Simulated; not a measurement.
# LiAg (Pm-3m): Grüneisen parameters, part 2 of 2

Aim: how the phonons of LiAg (Pm-3m) shift with volume, and the thermal expansion that follows.

DFT PBEsol, scalar-relativistic, plane waves, PAW; PAW set soft_1.

So far, highest frequency on the path or at a solved wavevector (cm⁻¹): step 2 (the dispersion) 388.

## 4. Phonons at the other volume, volume ratio 0.97

The phonons are repeated at this volume on the same k and q meshes.

input.yaml

```yaml
crystal:
  lattice:
    - [3.078667538, 0.0, 0.0]
    - [0.0, 3.078667538, 0.0]
    - [0.0, 0.0, 3.078667538]
  atoms:
    - { symbol: Li, position: [0.0, 0.0, 0.0] }
    - { symbol: Ag, position: [0.5, 0.5, 0.5] }
kpoints:
  mp_grid: { grid: [16, 16, 16] }
hamiltonian:
  xc: pbesol
  pseudopotentials: { kind: paw, paw: { folder: soft_1 }, xc_functional: pbe }
scf:
  occupations: { method: methfessel_paxton, width: 0.2 }
output:
  eigenvalues: true
phonons:
  method: dfpt
  qmesh: [4, 4, 4]
  temperatures: { t_max: 1000, t_step: 50 }
  qpath:
    path:
      - [[0.0, 0.0, 0.0], [0.0, 0.5, 0.0], [0.5, 0.5, 0.0], [0.0, 0.0, 0.0], [0.5, 0.5, 0.5], [0.0, 0.5, 0.0]]
      - [[0.5, 0.5, 0.5], [0.5, 0.5, 0.0]]
    npoints: 10
```

The run is started by

```sh
$ dft run input.yaml --threads 4 --pin off --max-ram 10240MiB --backend cpu --events-out ev --progress --plain --runs-dir out
```

Numbers of over 12 decimals in the logs are rounded to 6 here.

Log:

```text
[...]
Crystal: 2 atoms, lattice volume = 29.180 Å³
Basis set: ecut = 420 eV, 587 PW (Γ), exchange–correlation on 48×48×48 points (8 copies of the dense FFT grid, shifted against one another)
Bands: 15, of which v1, the nominal top of the filled ones, is band 11 counted from 1 (10 counted from 0)
Symmetry: 48 space group operations
k-points: 165 of 4096
[...]
SCF iter   1: F=—  HF=-7726.749117 eV  |F-HF|=—  |Δ(HF+E_count)|=         —  Δρ=1.08e-1  dr2=4.55e0  ethr=3.10e-3  ⟨swp⟩=4.1  Hψ=10878  notcnv=0
[...]
SCF iter   9: F=-7725.670859 eV  HF=-7725.670859 eV  |F-HF|=9.09e-13  |Δ(HF+E_count)|=  6.09e-11  S|Δr|=    0.00e0  Δρ=6.35e-8  dr2=1.54e-12  ethr=1.00e-12  ⟨swp⟩=5.5  Hψ=9946  notcnv=0
SCF 1 converged in 9 iterations: F = -7725.670859 eV  dr2 = 1.54e-12
[...]
SCF iter   2: F=-7725.670859 eV  HF=-7725.670859 eV  |F-HF|=5.46e-12  |Δ(HF+E_count)|=  2.74e-10  S|Δr|=    0.00e0  Δρ=1.21e-7  dr2=3.69e-12  ethr=1.00e-12  ⟨swp⟩=5.1  Hψ=9457  notcnv=0
SCF 2 converged in 2 iterations: F = -7725.670859 eV  dr2 = 3.69e-12
[...]
NSCF: frozen V_eff on 165 k-points
[...]
SCF converged after 9 iterations
[...]
Free energy (F): -7725.670859 eV
[...]
Internal energy: -7725.670002 eV  (E = F + TS)
E sigma→0 (E₀):  -7725.670645 eV
Entropy (-TS):   -0.000857 eV (-0.428 meV/atom)
Fermi energy:    11.207562 eV
[...]
--- Band table (eV; the first three rows and the last of 165) ---
  k-point 0: bands = [... 7 lower, 5.6257, 7.2690, 7.2690, 7.2690, 18.3591, 18.3591, 18.3591, 23.4104]
  k-point 1: bands = [... 7 lower, 5.6570, 7.2429, 7.2429, 7.2712, 17.9215, 18.4557, 18.4557, 23.3967]
  k-point 2: bands = [... 7 lower, 5.7677, 7.1697, 7.1697, 7.2774, 16.9120, 18.7406, 18.7406, 23.3567]
  k-point 164: bands = [... 7 lower, 5.6175, 7.8353, 7.8353, 15.7469, 15.7469, 15.7469, 17.8871, 17.8871]
[...]
ASR residual: 2.925e-5 → 0.000e0 eV/Å²; symmetrization residual: 2.451e-7 eV/Å²
  ASR residual per site (eV/Å²): 9.84e-6 2.93e-5
  Γ frequencies (cm⁻¹): 0.00 0.00 0.00 352.67 352.67 352.67
--- Phonons (arbitrary-q DFPT): 10 irreducible q on the 4×4×4 mesh ---
[...]
interpolated dispersion: 62 rows × 6 modes
[...]
```

Run time: 6.7 min. Hardware: 4 threads of Arm Neoverse V1, shared host; peak memory 2.2 GiB; 26 min of CPU time.

Numbers from this step:

| Quantity | Value |
| --- | --- |
| sum-rule residual before enforcement | 2.93e-5 eV/Å² |
| lowest frequency on the path | -7.314 cm⁻¹ |
| highest frequency on the path or at a solved wavevector | 403.7 cm⁻¹ |
| highest optical mode at the zone centre (no LO-TO term) | 352.7 cm⁻¹ |
| lowest optical zone-centre mode | 352.7 cm⁻¹ |
| lowest mode on the q mesh (acoustic modes at Γ apart) | 27.76 cm⁻¹ |

Frequencies (cm⁻¹) solved at each irreducible wavevector; negative means imaginary. Frequencies by wavevector, by row:

| q in reciprocal lattice units | star | mode 1 | mode 2 | mode 3 | mode 4 | mode 5 | mode 6 |
| --- | --- | --- | --- | --- | --- | --- | --- |
| 0 0 0 | 1 | 0 | 0 | 0 | 352.7 | 352.7 | 352.7 |
| 0 0 0.25 | 6 | 61.2 | 61.2 | 70.8 | 346.1 | 346.1 | 369.1 |
| 0 0 -0.5 | 3 | 92.8 | 92.8 | 98.3 | 341.5 | 341.5 | 395.5 |
| 0 0.25 0.25 | 12 | 27.8 | 76.7 | 90.5 | 337.4 | 360.8 | 367.2 |
| 0 0.25 -0.5 | 12 | 68 | 74.3 | 95.1 | 329.1 | 362.6 | 386.3 |
| 0 -0.5 -0.5 | 3 | 47.6 | 47.6 | 96.4 | 304.4 | 375.6 | 375.6 |
| 0.25 0.25 0.25 | 8 | 70.3 | 70.3 | 86.8 | 358.1 | 367.2 | 367.2 |
| 0.25 0.25 -0.5 | 12 | 75.8 | 75.9 | 89.4 | 354.6 | 375.5 | 384.6 |
| 0.25 -0.5 -0.5 | 6 | 82.1 | 82.1 | 94.4 | 367.3 | 392.4 | 392.4 |
| -0.5 -0.5 -0.5 | 1 | 98.4 | 98.4 | 98.4 | 403.7 | 403.7 | 403.7 |

The highest optical mode at the zone centre (no LO-TO term) is 352.7 cm⁻¹, +15.1 cm⁻¹ against the base run.

## 5. Relaxing at another volume, volume ratio 1.03

The volume is scaled by 1.03 and held; symmetry leaves nothing to relax, so this is a single point. The modes can then be followed against volume.

input.yaml, the sections that differ from step 4:

```yaml
crystal:
  lattice:
    - [3.1408796032, 0.0, 0.0]
    - [0.0, 3.1408796032, 0.0]
    - [0.0, 0.0, 3.1408796032]
  atoms:
    - { symbol: Li, position: [0.0, 0.0, 0.0] }
    - { symbol: Ag, position: [0.5, 0.5, 0.5] }
output:
  forces: true
  stress: true
  eigenvalues: true
# kpoints, hamiltonian, scf: as in step 4
# phonons: removed
```

Log:

```text
[...]
Crystal: 2 atoms, lattice volume = 30.985 Å³
Basis set: ecut = 420 eV, 619 PW (Γ), exchange–correlation on 48×48×48 points (8 copies of the dense FFT grid, shifted against one another)
Bands: 15, of which v1, the nominal top of the filled ones, is band 11 counted from 1 (10 counted from 0)
Symmetry: 48 space group operations
[...]
k-points: 165 of 4096
[...]
--- Band table (eV; the first three rows and the last of 165) ---
  k-point 0: bands = [... 7 lower, 4.9982, 6.4708, 6.4708, 6.4708, 17.2866, 17.2866, 17.2866, 22.1006]
  k-point 1: bands = [... 7 lower, 5.0267, 6.4475, 6.4475, 6.4727, 16.8517, 17.3775, 17.3775, 22.0944]
  k-point 2: bands = [... 7 lower, 5.1270, 6.3824, 6.3824, 6.4782, 15.8557, 17.6460, 17.6460, 22.0761]
  k-point 164: bands = [... 7 lower, 4.9931, 6.9846, 6.9846, 14.7384, 14.7384, 14.7384, 16.7460, 16.7460]
[key lines of the parts left out:]
SCF converged after 7 iterations
Free energy (F): -7725.671330 eV
Fermi energy:    10.349236 eV
P = ⅓ Tr σ = -1.3533 GPa (-13.533 kbar)
```

The job ended after 1.3 s (4 threads; peak memory 0.35 GiB).

This step gave:

* pressure: -1.353 GPa
* volume per atom: 15.49 Å³

The run ends at a pressure of -1.35 GPa.

## 6. Phonons at the other volume, volume ratio 1.03

The phonons are repeated at this volume on the same k and q meshes.

input.yaml: that of step 5 with these lines changed.

```diff
@@ -16,4 +16,11 @@
 output:
-  forces: true
-  stress: true
   eigenvalues: true
+phonons:
+  method: dfpt
+  qmesh: [4, 4, 4]
+  temperatures: { t_max: 1000, t_step: 50 }
+  qpath:
+    path:
+      - [[0.0, 0.0, 0.0], [0.0, 0.5, 0.0], [0.5, 0.5, 0.0], [0.0, 0.0, 0.0], [0.5, 0.5, 0.5], [0.0, 0.5, 0.0]]
+      - [[0.5, 0.5, 0.5], [0.5, 0.5, 0.0]]
+    npoints: 10
```

Log:

```text
[...]
Crystal: 2 atoms, lattice volume = 30.985 Å³
Basis set: ecut = 420 eV, 619 PW (Γ), exchange–correlation on 48×48×48 points (8 copies of the dense FFT grid, shifted against one another)
Bands: 15, of which v1, the nominal top of the filled ones, is band 11 counted from 1 (10 counted from 0)
Symmetry: 48 space group operations
k-points: 165 of 4096
[...]
k-point 164: bands = [... 7 lower, 4.9934, 6.9850, 6.9850, 14.7384, 14.7384, 14.7384, 16.7460, 16.7460]
[...]
ASR residual: 3.084e-5 → 0.000e0 eV/Å²; symmetrization residual: 3.918e-7 eV/Å²
  ASR residual per site (eV/Å²): 1.19e-5 3.08e-5
  Γ frequencies (cm⁻¹): 0.00 0.00 0.00 323.36 323.36 323.36
--- Phonons (arbitrary-q DFPT): 10 irreducible q on the 4×4×4 mesh ---
[...]
interpolated dispersion: 62 rows × 6 modes
[...]
[key lines of the parts left out:]
SCF converged after 9 iterations
Free energy (F): -7725.671330 eV
Fermi energy:    10.349294 eV
```

Wall time 7 min (4 threads); peak memory 2.3 GiB; 27 min of CPU time.

Numbers from this step:

| Quantity | Value |
| --- | --- |
| sum-rule residual before enforcement | 3.08e-5 eV/Å² |
| lowest frequency on the path | -9.596 cm⁻¹ |
| highest frequency on the path or at a solved wavevector | 373.2 cm⁻¹ |
| highest optical mode at the zone centre (no LO-TO term) | 323.4 cm⁻¹ |
| lowest optical zone-centre mode | 323.4 cm⁻¹ |
| lowest mode on the q mesh (acoustic modes at Γ apart) | 16.79 cm⁻¹ |

The highest optical mode at the zone centre (no LO-TO term) is 323.4 cm⁻¹, -14.3 cm⁻¹ against the base run.

## 7. Grüneisen parameters

The Grüneisen parameter of a mode is minus the logarithmic change of its frequency with volume, −d ln ω / d ln V; weighted by heat capacity it gives the expansion.

This step gave:

| Item | Value |
| --- | --- |
| bulk modulus | 49.3 GPa |

Phonon branches along the path, in cm⁻¹:

| point | branch 1 | branch 2 | branch 3 | branch 4 | branch 5 | branch 6 |
| --- | --- | --- | --- | --- | --- | --- |
| Γ | 0 | 0 | 0 | 338 | 338 | 338 |
| halfway | 59 | 59 | 65 | 332 | 332 | 354 |
| X | 90 | 90 | 90 | 328 | 328 | 380 |
| halfway | 63 | 67 | 92 | 316 | 348 | 370 |
| M | 41 | 41 | 94 | 292 | 359 | 359 |
| halfway | 22 | 74 | 84 | 324 | 345 | 353 |
| Γ | 0 | 0 | 0 | 338 | 338 | 338 |
| halfway | 65 | 65 | 82 | 343 | 352 | 352 |
| R | 90 | 90 | 90 | 388 | 388 | 388 |
| halfway | 68 | 72 | 83 | 340 | 361 | 369 |
| X | 90 | 90 | 90 | 328 | 328 | 380 |
| jump to R | 90 | 90 | 90 | 388 | 388 | 388 |
| halfway | 75 | 75 | 89 | 353 | 377 | 377 |
| M | 41 | 41 | 94 | 292 | 359 | 359 |

The same for volume x 0.97:

| point | branch 1 | branch 2 | branch 3 | branch 4 | branch 5 | branch 6 |
| --- | --- | --- | --- | --- | --- | --- |
| Γ | 0 | 0 | 0 | 353 | 353 | 353 |
| X | 93 | 93 | 98 | 342 | 342 | 396 |
| M | 48 | 48 | 96 | 304 | 376 | 376 |
| Γ | 0 | 0 | 0 | 353 | 353 | 353 |
| R | 98 | 98 | 98 | 404 | 404 | 404 |
| X | 93 | 93 | 98 | 342 | 342 | 396 |
| R | 98 | 98 | 98 | 404 | 404 | 404 |
| M | 48 | 48 | 96 | 304 | 376 | 376 |

The same for volume x 1.03:

| point | branch 1 | branch 2 | branch 3 | branch 4 | branch 5 | branch 6 |
| --- | --- | --- | --- | --- | --- | --- |
| Γ | 0 | 0 | 0 | 323 | 323 | 323 |
| X | 82 | 86 | 86 | 315 | 315 | 366 |
| M | 34 | 34 | 92 | 280 | 344 | 344 |
| Γ | 0 | 0 | 0 | 323 | 323 | 323 |
| R | 82 | 82 | 82 | 373 | 373 | 373 |
| X | 82 | 86 | 86 | 315 | 315 | 366 |
| R | 82 | 82 | 82 | 373 | 373 | 373 |
| M | 34 | 34 | 92 | 280 | 344 | 344 |

The first set of phonon branches as a text plot (rows in cm⁻¹):

```
    395 |                                    ****         *
    378 |      *****                       ***  ****  **** ***
    361 |   ***     **********          ****      * **      *****
    343 |***      ***      ****************        *****
    326 |   ********       *****                     *****    *
    309 |           **   **                                    *
    292 |             ***                                       *
    275 |
    257 |
    240 |
    223 |
    206 |
    188 |
    171 |
    154 |
    137 |
    120 |
    102 |              **
     85 |     *********  ******      ****  **********************
     68 |   **     **     *  ***    *   ****       ****      *
     51 |  *        *** **     **      *                      ***
     33 | **           ******   ** * **
     16 |**                  **  * **
     -1 |                      ****
         Γ      X      M          Γ            R        X|R     M
```

## 8. Results

| Property | Result |
| --- | --- |
| bulk modulus | 49.3 GPa |

What this shows: No expansion is given, because modes are imaginary at one volume or more. The highest optical mode at Γ goes from 353 to 323 cm⁻¹ as the cell grows, a Grüneisen parameter of 1.45. Branches are matched by rank, so values near crossings are rough. With no gap, or one that is small against the smearing, the frequencies hang on the k mesh and the smearing, most of all near Kohn anomalies. The PAW files were made for PBE and serve the other functionals too. A phonon run warned that its eigensolver left some bands unconverged in a pass.

[Logs are printed without paths, hosts, clocks, repeated set-up lines and the standing remarks that a program may print on its own settings, such as how far it seeks lower states.]

[Hosts, paths, dates, database ids (printed as entryN), source tags and the programs' standing remarks are cut or masked in the printed files.]
